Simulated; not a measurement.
## NiH2O2: parallel and opposed starts

Wanted: the moments of NiH2O2 and the energy of each order that was tried.

Calculated with an electronic-structure code; PBEsol with U = 6 eV on Ni d; plane-wave spin-polarised DFT, collinear, default PAW files, self-consistent single point.

Most raw output is cut from this account.

## Step 1: Starting point

It takes space group P-3m1 (No. 164, trigonal). The conventional cell has a = 3.127 Å, b = 3.127 Å, c = 4.606 Å, α = 90.00°, β = 90.00°, γ = 120.00°. Nearest to Ni lie 6 O at 2.06 Å. H has 1 O at 1.10 Å nearest. Nearest to O lie 1 H at 1.10 Å and 3 Ni at 2.06 Å. Farther neighbours and most contacts between anions are not listed.

## Step 2: Start 1: ferro +

The first start has every moment pointing the same way.

input.yaml reads:

```yaml
crystal:
  lattice:
    - [3.1268, 0.0, 0.0]
    - [-1.5634, 2.7078882326, 0.0]
    - [0.0, 0.0, 4.606]
  atoms:
    - { symbol: Ni, position: [0.0, 0.0, 0.0], spin: 2.0 }
    - { symbol: H, position: [0.3333333333, 0.6666666667, 0.4537] }
    - { symbol: H, position: [0.6666666667, 0.3333333333, 0.5463] }
    - { symbol: O, position: [0.3333333333, 0.6666666667, 0.2153] }
    - { symbol: O, position: [0.6666666667, 0.3333333333, 0.7847] }
magnetization:
  spin_polarized: true
kpoints:
  mp_grid: { grid: [8, 8, 6] }
hamiltonian:
  xc: pbesol
  hubbard:
    sites: [{ species: Ni, l: d, u_eff: 6.0 }]
    projectors: ortho-atomic
scf:
  occupations: { method: fermi_dirac, width: 0.1 }
checkpoint:
  write: ground.run
  compress: false
  write_wavefunctions: false
  write_every: 100000
output:
  write_density: true
  write_potential: true
  elf: true
  volumetric_format: npy
```

The run is started by

```bash
$ dft run input.yaml --threads 8 --pin off --max-ram 15360MiB --backend cpu --events-out ev --progress --plain --runs-dir out
```

Run time: 2.2 s. Hardware: 8 threads of Arm Neoverse V1, shared host; peak memory 0.51 GiB.

Site moment by atom:

```csv
atom,site moment (μB)
Ni1,1.70
H2,0.00
H3,0.00
O4,0.06
O5,0.06
```

The run ends ferromagnetic, with moments up to 1.70 μB.

Spin density in the ac plane at fractional y = 0.333, with atoms of H and O within 0.2 Å of it.

Ten even steps from '0' (0.00 e/Å³) to '9' (0.22 e/Å³):
```
0000000000000000
0000000000110000
0000000002332100
0000000025776300
0000000137999410
0000000136656410
0000000012112210
0000000000000000
0000000000000000
0000000000000000
0000000000000000
0000000000000000
0000000000000000
0000000000000000
0000000000000000
0000000000000000
0000000000000000
0000000000000000
0000000000000000
0000000000000000
0111100000000000
0133100000000000
0133200000000000
0111100000000000
```
Columns run along a (3.1 Å), rows up along c (4.6 Å). Atoms in or near the plane, at fractional coordinates: H at (0.67, 0.55), O at (0.67, 0.78).

Valence density in the ac plane at fractional y = 0.333, with atoms of H and O within 0.2 Å of it. It is the smooth field of the valence electrons, not physical close to the nuclei.

Ten steps, logarithmic in the rise over the least value, from '_' (0.0 e/Å³) to '@' (7.5 e/Å³):
```
----====----------========------
--------------==++********++==--
--::::::::----++**##%%%%%%**++==
--::::::::::==++##%%@@@@@@%%**==
--::......::==++##@@@@@@@@%%**==
::........::--++##@@@@@@@@%%**==
::..____..::--++**%%%%%%%%##++--
....______..::==++**######**==--
..________..::--==++******++--::
____________..::==++****++==--..
____________..::--==****++--::..
______________..::--==++==--....
____....______....::----::....__
............____............____
....::::::....__________________
..::::::::::....______________..
::--------::::..____________....
::--====----::..____________..::
----======--::....__________..::
--========--::....__________..::
----======--::....________....::
----====----::::....______....::
----======--::::............::::
--========--::::::::::--::::::::
```
Columns run along a (3.1 Å), rows up along c (4.6 Å). Atoms in or near the plane, at fractional coordinates: H at (0.67, 0.55), O at (0.67, 0.78).

ELF in the ac plane at fractional y = 0.333, with atoms of H and O within 0.2 Å of it. It is the smooth field of the valence electrons, not physical close to the nuclei.

Ten even steps from '_' (0.02) to '@' (0.98):
```
__........____..--++****++==::..
__........__..==############++::
..__....__..--##%%%%####%%%%##==
--..______::++%%%%##++++##%%%%**
==..____..--**%%%%**----++%%%%##
==..____..--**##%%**----++##%%##
--..______::++######******####**
::________..==++####%%%%%%##**==
..________..::==**%%@@@@%%##++--
____________..==##@@@@@@@@%%++::
______________--##@@@@@@@@%%==..
______________..++@@@@@@@@##::__
____......______::**%%%%##--____
__..::::....______..----::______
..::----::..____________________
::--====--::..________________..
--==++++++==::..______________::
==++****++==--..____________..::
==++++**++==--..____________..::
----======--::..______________..
..::::::::::....______________..
__..........____________________
________________________________
__........______..::::::::..____
```
Columns run along a (3.1 Å), rows up along c (4.6 Å). Atoms in or near the plane, at fractional coordinates: H at (0.67, 0.55), O at (0.67, 0.78).

## Step 3: Run 2 (antiferro q=(0,1/2,1/2) +−)

Wavevectors q are in fractions of the reciprocal vectors of the first cell as typed.

Opposed moments come next.

The shells start from the occupation matrices of the lowest run so far, in the hope that the orders share one orbital state.

This order needs a doubled cell of 10 atoms.

input.yaml reads:

```yaml
crystal:
  lattice:
    - [3.1268, 0.0, 0.0]
    - [-3.1268, 5.4157764652, 0.0]
    - [-1.5634, 2.7078882326, 4.606]
  atoms:
    - { symbol: Ni, position: [0.0, 0.0, 0.0], spin: 2.0 }
    - { symbol: Ni, position: [0.0, 0.5, 0.0], spin: -2.0 }
    - { symbol: H, position: [0.3333333333, 0.1064833333, 0.4537] }
    - { symbol: H, position: [0.3333333333, 0.6064833333, 0.4537] }
    - { symbol: H, position: [0.6666666667, 0.8935166666, 0.5463] }
    - { symbol: H, position: [0.6666666667, 0.3935166666, 0.5463] }
    - { symbol: O, position: [0.3333333333, 0.2256833334, 0.2153] }
    - { symbol: O, position: [0.3333333333, 0.7256833333, 0.2153] }
    - { symbol: O, position: [0.6666666667, 0.7743166666, 0.7847] }
    - { symbol: O, position: [0.6666666667, 0.2743166666, 0.7847] }
magnetization:
  spin_polarized: true
kpoints:
  mp_grid: { grid: [10, 5, 10] }
hamiltonian:
  xc: pbesol
  hubbard:
    occupation_matrices:
      a0_more:
        matrix:
          - [0.9969, 0.0, 0.0, 0.0, 0.0]
          - [0.0, 0.9977, 0.0, 0.0, -0.0007]
          - [0.0, 0.0, 0.9977, -0.0007, 0.0]
          - [0.0, 0.0, -0.0007, 0.9966, 0.0]
          - [0.0, -0.0007, 0.0, 0.0, 0.9966]
      a0_less:
        matrix:
          - [0.9946, 0.0, 0.0, 0.0, 0.0]
          - [0.0, 0.4649, 0.0, 0.0, -0.4062]
          - [0.0, 0.0, 0.4649, -0.4062, 0.0]
          - [0.0, 0.0, -0.4062, 0.6853, 0.0]
          - [0.0, -0.4062, 0.0, 0.0, 0.6853]
    sites:
      - { site: 0, l: d, u_eff: 6.0, starting_ns: [{ spin: up, occupation_matrix: a0_more }, { spin: down, occupation_matrix: a0_less }] }
      - { site: 1, l: d, u_eff: 6.0, starting_ns: [{ spin: up, occupation_matrix: a0_less }, { spin: down, occupation_matrix: a0_more }] }
    projectors: ortho-atomic
scf:
  occupations: { method: fermi_dirac, width: 0.1 }
  lower_state_search: "off"
checkpoint:
  write: ground.run
  compress: false
  write_wavefunctions: false
  write_every: 100000
```

Wall time 13 s (8 threads); peak memory 1.1 GiB.

Site moment by atom:

| atom | site moment (μB) |
| --- | --- |
| Ni1 | 1.70 |
| Ni2 | -1.70 |
| H3 | 0.00 |
| H4 | 0.00 |
| H5 | 0.00 |
| H6 | 0.00 |
| O7 | -0.02 |
| O8 | 0.02 |
| O9 | -0.02 |
| O10 | 0.02 |

The run ends antiferromagnetic, with moments up to 1.70 μB, 0.537 meV an atom below the first run in free energy.

## Step 4: Start 3: antiferro q=(0,0,1/2) +−

The density is converged from the given moments; the state reached depends on that start.

The shells start from the occupation matrices of the lowest run so far, in the hope that the orders share one orbital state.

The cell is doubled to 10 atoms to hold this order.

This run holds the same structure in another cell (b 6.254 → 3.127 Å, c 5.567 → 9.212 Å, α 55.8 → 90.0°, β 106.3 → 90.0°).

input.yaml reads:

```yaml
crystal:
  lattice:
    - [3.1268, 0.0, 0.0]
    - [-1.5634, 2.7078882326, 0.0]
    - [0.0, 0.0, 9.212]
  atoms:
    - { symbol: Ni, position: [0.0, 0.0, 0.0], spin: 2.0 }
    - { symbol: Ni, position: [0.0, 0.0, 0.5], spin: -2.0 }
    - { symbol: H, position: [0.3333333333, 0.6666666667, 0.22685] }
    - { symbol: H, position: [0.3333333333, 0.6666666667, 0.72685] }
    - { symbol: H, position: [0.6666666667, 0.3333333333, 0.27315] }
    - { symbol: H, position: [0.6666666667, 0.3333333333, 0.77315] }
    - { symbol: O, position: [0.3333333333, 0.6666666667, 0.10765] }
    - { symbol: O, position: [0.3333333333, 0.6666666667, 0.60765] }
    - { symbol: O, position: [0.6666666667, 0.3333333333, 0.39235] }
    - { symbol: O, position: [0.6666666667, 0.3333333333, 0.89235] }
magnetization:
  spin_polarized: true
kpoints:
  mp_grid: { grid: [8, 8, 3] }
hamiltonian:
  xc: pbesol
  hubbard:
    occupation_matrices:
      a0_more:
        matrix:
          - [0.9969, 0.0, 0.0, 0.0, 0.0]
          - [0.0, 0.9976, 0.0, 0.0, -0.0008]
          - [0.0, 0.0, 0.9975, -0.0009, 0.0]
          - [0.0, 0.0, -0.0009, 0.9963, 0.0]
          - [0.0, -0.0008, 0.0, 0.0, 0.9965]
      a0_less:
        matrix:
          - [0.9946, 0.0, -0.0011, -0.0007, 0.0]
          - [0.0, 0.4638, 0.0, 0.0, -0.4063]
          - [-0.0011, 0.0, 0.4684, -0.406, 0.0]
          - [-0.0007, 0.0, -0.406, 0.6838, 0.0]
          - [0.0, -0.4063, 0.0, 0.0, 0.6863]
    sites:
      - { site: 0, l: d, u_eff: 6.0, starting_ns: [{ spin: up, occupation_matrix: a0_more }, { spin: down, occupation_matrix: a0_less }] }
      - { site: 1, l: d, u_eff: 6.0, starting_ns: [{ spin: up, occupation_matrix: a0_less }, { spin: down, occupation_matrix: a0_more }] }
    projectors: ortho-atomic
scf:
  occupations: { method: fermi_dirac, width: 0.1 }
  lower_state_search: "off"
checkpoint:
  write: ground.run
  compress: false
  write_wavefunctions: false
  write_every: 100000
```

It took 2.8 s on 8 threads; peak memory 0.67 GiB.

Site moment by atom:

```csv
atom,site moment (μB)
Ni1,1.70
Ni2,-1.70
H3,0.00
H4,0.00
H5,0.00
H6,0.00
O7,0.06
O8,-0.06
O9,-0.06
O10,0.06
```

The run ends antiferromagnetic, with moments up to 1.70 μB, 0.418 meV an atom below the first run in free energy.

## Step 5: Start 4: antiferro q=(0,1/2,0) +−

The shells start from the occupation matrices of the lowest run so far, in the hope that the orders share one orbital state.

The cell is doubled to 10 atoms to hold this order.

This run holds the same structure in another cell (b 3.127 → 6.254 Å, c 9.212 → 4.606 Å).

input.yaml, the sections that differ from step 4:

```yaml
crystal:
  lattice:
    - [3.1268, 0.0, 0.0]
    - [-3.1268, 5.4157764652, 0.0]
    - [0.0, 0.0, 4.606]
  atoms:
    - { symbol: Ni, position: [0.0, 0.0, 0.0], spin: 2.0 }
    - { symbol: Ni, position: [0.0, 0.5, 0.0], spin: -2.0 }
    - { symbol: H, position: [0.3333333333, 0.3333333334, 0.4537] }
    - { symbol: H, position: [0.3333333333, 0.8333333333, 0.4537] }
    - { symbol: H, position: [0.6666666667, 0.1666666666, 0.5463] }
    - { symbol: H, position: [0.6666666667, 0.6666666666, 0.5463] }
    - { symbol: O, position: [0.3333333333, 0.3333333334, 0.2153] }
    - { symbol: O, position: [0.3333333333, 0.8333333333, 0.2153] }
    - { symbol: O, position: [0.6666666667, 0.1666666666, 0.7847] }
    - { symbol: O, position: [0.6666666667, 0.6666666666, 0.7847] }
kpoints:
  mp_grid: { grid: [8, 4, 6] }
# magnetization, hamiltonian, scf, checkpoint: as in step 4
```

Run time: 5.1 s. Hardware: 8 threads; peak memory 0.74 GiB; 38 s of CPU time.

The run ends antiferromagnetic, with moments up to 1.70 μB, 0.672 meV an atom below the first run in free energy.

## Step 6: Start 5: antiferro q=(0,1/2,1/2) +−

The same order again, its shells started from the orbital state of the lowest run.

input.yaml reads:

```yaml
crystal:
  lattice:
    - [3.1268, 0.0, 0.0]
    - [-3.1268, 5.4157764652, 0.0]
    - [-1.5634, 2.7078882326, 4.606]
  atoms:
    - { symbol: Ni, position: [0.0, 0.0, 0.0], spin: 2.0 }
    - { symbol: Ni, position: [0.0, 0.5, 0.0], spin: -2.0 }
    - { symbol: H, position: [0.3333333333, 0.1064833333, 0.4537] }
    - { symbol: H, position: [0.3333333333, 0.6064833333, 0.4537] }
    - { symbol: H, position: [0.6666666667, 0.8935166666, 0.5463] }
    - { symbol: H, position: [0.6666666667, 0.3935166666, 0.5463] }
    - { symbol: O, position: [0.3333333333, 0.2256833334, 0.2153] }
    - { symbol: O, position: [0.3333333333, 0.7256833333, 0.2153] }
    - { symbol: O, position: [0.6666666667, 0.7743166666, 0.7847] }
    - { symbol: O, position: [0.6666666667, 0.2743166666, 0.7847] }
magnetization:
  spin_polarized: true
kpoints:
  mp_grid: { grid: [10, 5, 10] }
hamiltonian:
  xc: pbesol
  hubbard:
    occupation_matrices:
      a0_more:
        matrix:
          - [0.9969, 0.0, 0.0, 0.0, 0.0]
          - [0.0, 0.9976, 0.0, 0.0, -0.0008]
          - [0.0, 0.0, 0.9976, -0.0009, 0.0]
          - [0.0, 0.0, -0.0009, 0.9963, 0.0]
          - [0.0, -0.0008, 0.0, 0.0, 0.9964]
      a0_less:
        matrix:
          - [0.9946, 0.0, -0.0005, -0.0003, 0.0]
          - [0.0, 0.4647, 0.0, 0.0, -0.4063]
          - [-0.0005, 0.0, 0.468, -0.406, 0.0]
          - [-0.0003, 0.0, -0.406, 0.6841, 0.0]
          - [0.0, -0.4063, 0.0, 0.0, 0.6858]
    sites:
      - { site: 0, l: d, u_eff: 6.0, starting_ns: [{ spin: up, occupation_matrix: a0_more }, { spin: down, occupation_matrix: a0_less }] }
      - { site: 1, l: d, u_eff: 6.0, starting_ns: [{ spin: up, occupation_matrix: a0_less }, { spin: down, occupation_matrix: a0_more }] }
    projectors: ortho-atomic
scf:
  occupations: { method: fermi_dirac, width: 0.1 }
  lower_state_search: "off"
checkpoint:
  write: ground.run
  compress: false
  write_wavefunctions: false
  write_every: 100000
```

It took 13 s on 8 threads; peak memory 1.1 GiB.

The run ends antiferromagnetic, with moments up to 1.70 μB, 0.537 meV an atom below the first run in free energy.

It ends on the same state as the earlier run of this order.

## Step 7: Start 6: antiferro q=(0,0,1/2) +−

The same order again, its shells started from the orbital state of the lowest run.

input.yaml, the sections that differ from step 6:

```yaml
crystal:
  lattice:
    - [3.1268, 0.0, 0.0]
    - [-1.5634, 2.7078882326, 0.0]
    - [0.0, 0.0, 9.212]
  atoms:
    - { symbol: Ni, position: [0.0, 0.0, 0.0], spin: 2.0 }
    - { symbol: Ni, position: [0.0, 0.0, 0.5], spin: -2.0 }
    - { symbol: H, position: [0.3333333333, 0.6666666667, 0.22685] }
    - { symbol: H, position: [0.3333333333, 0.6666666667, 0.72685] }
    - { symbol: H, position: [0.6666666667, 0.3333333333, 0.27315] }
    - { symbol: H, position: [0.6666666667, 0.3333333333, 0.77315] }
    - { symbol: O, position: [0.3333333333, 0.6666666667, 0.10765] }
    - { symbol: O, position: [0.3333333333, 0.6666666667, 0.60765] }
    - { symbol: O, position: [0.6666666667, 0.3333333333, 0.39235] }
    - { symbol: O, position: [0.6666666667, 0.3333333333, 0.89235] }
kpoints:
  mp_grid: { grid: [8, 8, 3] }
# magnetization, hamiltonian, scf, checkpoint: as in step 6
```

Elapsed: 2.8 s, on 8 threads; peak memory 0.67 GiB; 19 s of CPU time.

The run ends antiferromagnetic, with moments up to 1.70 μB, 0.418 meV an atom below the first run in free energy.

It ends on the same state as the earlier run of this order.

## Step 8: Run 7 (ferro +)

The same order again, its shells started from the orbital state of the lowest run.

input.yaml reads:

```yaml
crystal:
  lattice:
    - [3.1268, 0.0, 0.0]
    - [-1.5634, 2.7078882326, 0.0]
    - [0.0, 0.0, 4.606]
  atoms:
    - { symbol: Ni, position: [0.0, 0.0, 0.0], spin: 2.0 }
    - { symbol: H, position: [0.3333333333, 0.6666666667, 0.4537] }
    - { symbol: H, position: [0.6666666667, 0.3333333333, 0.5463] }
    - { symbol: O, position: [0.3333333333, 0.6666666667, 0.2153] }
    - { symbol: O, position: [0.6666666667, 0.3333333333, 0.7847] }
magnetization:
  spin_polarized: true
kpoints:
  mp_grid: { grid: [8, 8, 6] }
hamiltonian:
  xc: pbesol
  hubbard:
    occupation_matrices:
      a0_more:
        matrix:
          - [0.9969, 0.0, 0.0, 0.0, 0.0]
          - [0.0, 0.9976, 0.0, 0.0, -0.0008]
          - [0.0, 0.0, 0.9976, -0.0009, 0.0]
          - [0.0, 0.0, -0.0009, 0.9963, 0.0]
          - [0.0, -0.0008, 0.0, 0.0, 0.9964]
      a0_less:
        matrix:
          - [0.9946, 0.0, -0.0005, -0.0003, 0.0]
          - [0.0, 0.4647, 0.0, 0.0, -0.4063]
          - [-0.0005, 0.0, 0.468, -0.406, 0.0]
          - [-0.0003, 0.0, -0.406, 0.6841, 0.0]
          - [0.0, -0.4063, 0.0, 0.0, 0.6858]
    sites:
      - { site: 0, l: d, u_eff: 6.0, starting_ns: [{ spin: up, occupation_matrix: a0_more }, { spin: down, occupation_matrix: a0_less }] }
    projectors: ortho-atomic
scf:
  occupations: { method: fermi_dirac, width: 0.1 }
  lower_state_search: "off"
checkpoint:
  write: ground.run
  compress: false
  write_wavefunctions: false
  write_every: 100000
```

The job ended after 2.3 s (8 threads; peak memory 0.47 GiB).

The run ends ferromagnetic, with moments up to 1.70 μB.

It ends on the same state as the earlier run of this order.

## Step 9: The states side by side

Lowest of the starts tried; no proof of the ground state. Ranking, by row:

| typed order | final state | order kept | energy over the lowest (meV an atom) | energy (meV a magnetic atom) | largest moment (μB) | net moment (μB a cell) | atoms |
| --- | --- | --- | --- | --- | --- | --- | --- |
| antiferro q=(0,1/2,0) +- | antiferromagnetic | yes | 0 | 0 | 1.696 | 0 | 10 |
| antiferro q=(0,1/2,1/2) +- | antiferromagnetic | yes | 0.135 | 0.677 | 1.696 | 0 | 10 |
| antiferro q=(0,0,1/2) +- | antiferromagnetic | yes | 0.254 | 1.27 | 1.698 | 0 | 10 |
| ferro + | ferromagnetic | yes | 0.672 | 3.362 | 1.7 | 2 | 5 |

## Step 10: Against a Heisenberg model

Couplings from a run on the lowest state (constrained moments), the nearest shells, then any above a tenth of the largest J:

```
 pair  distance (Å)  mean J (meV)  range within the shell (meV)
Ni–Ni          3.13        -0.346                          0.21
Ni–Ni          4.61       0.00349                             0
Ni–Ni          5.42        0.0191                             0
Ni–Ni          5.57      -0.00930                             0
Ni–Ni          6.25        -0.256                         0.011
Ni–Ni          7.11       -0.0791                          0.15
Ni–Ni          7.77      -0.00106                             0
Ni–Ni          8.27       -2.1e-4                             0
```

With E = −Σ J e·e over ordered pairs, summed pair by pair out to 11.27 Å, the orders cost (meV a magnetic atom):

| typed order | self-consistent | from the couplings |
| --- | --- | --- |
| antiferro q=(0,1/2,0) +- | 0.0 | 0.0 |
| antiferro q=(0,1/2,1/2) +- | 0.7 | 0.7 |
| antiferro q=(0,0,1/2) +- | 1.3 | 2.5 |
| ferro + | 3.4 | 4.7 |

## Step 11: What came out

| Property | Result |
| --- | --- |
| lowest state found | antiferromagnetic (typed antiferro q=(0,1/2,0) +−) |
| largest site moment in that state | 1.70 μB |
| net moment a cell in that state | 0 μB |
| next state | antiferromagnetic, 0.677 meV a magnetic atom higher |

What this shows: Of the runs that finished, the antiferromagnetic state from the start «antiferro q=(0,1/2,0) +−» lies lowest, with moments up to 1.70 μB, 0.68 meV a magnetic atom below the next, another antiferromagnetic state. The two lowest states lie so close that the mesh, the functional or spin–orbit coupling could swap them. The moments on Ni change by no more than 1 % between the orders, so they keep their size. A coupling run on the lowest state with moments reads a negative rotation (-5.1 meV a cell at q = (0.30, -0.40, -0.50) of its cell, a point of a coarse mesh), so another order, collinear or not, may lie lower; for orders in the ranking the self-consistent energies outweigh this reading. The couplings rank the orders as the self-consistent runs do; the largest miss is 1.29 meV, on an order at 3.36 meV.

**Limits.** The k meshes of the cells are not all equivalent, which blurs small differences. Only 4 distinct end states were reached, which is no proof of the ground state: further patterns and wavevectors are not in the ranking. The cell is a database entry; whether it is the phase that this substance takes at low temperature was not checked, so the results belong to this structure alone. The program's own search for lower states was off in the run that this rests on.

[Logs and program files are shortened in this print: banners, set-up blocks, solver, clock and traceback lines can be left out without a mark of their own.]

[Logs are printed without paths, hosts, clocks, repeated set-up lines and the standing remarks that a program may print on its own settings, such as how far it seeks lower states.]

[Hosts, paths, dates, database ids (printed as entryN), source tags and the programs' standing remarks are cut or masked in the printed files.]

[Where a cell is said to come from a database of computed structures, the database is the Materials Project.]
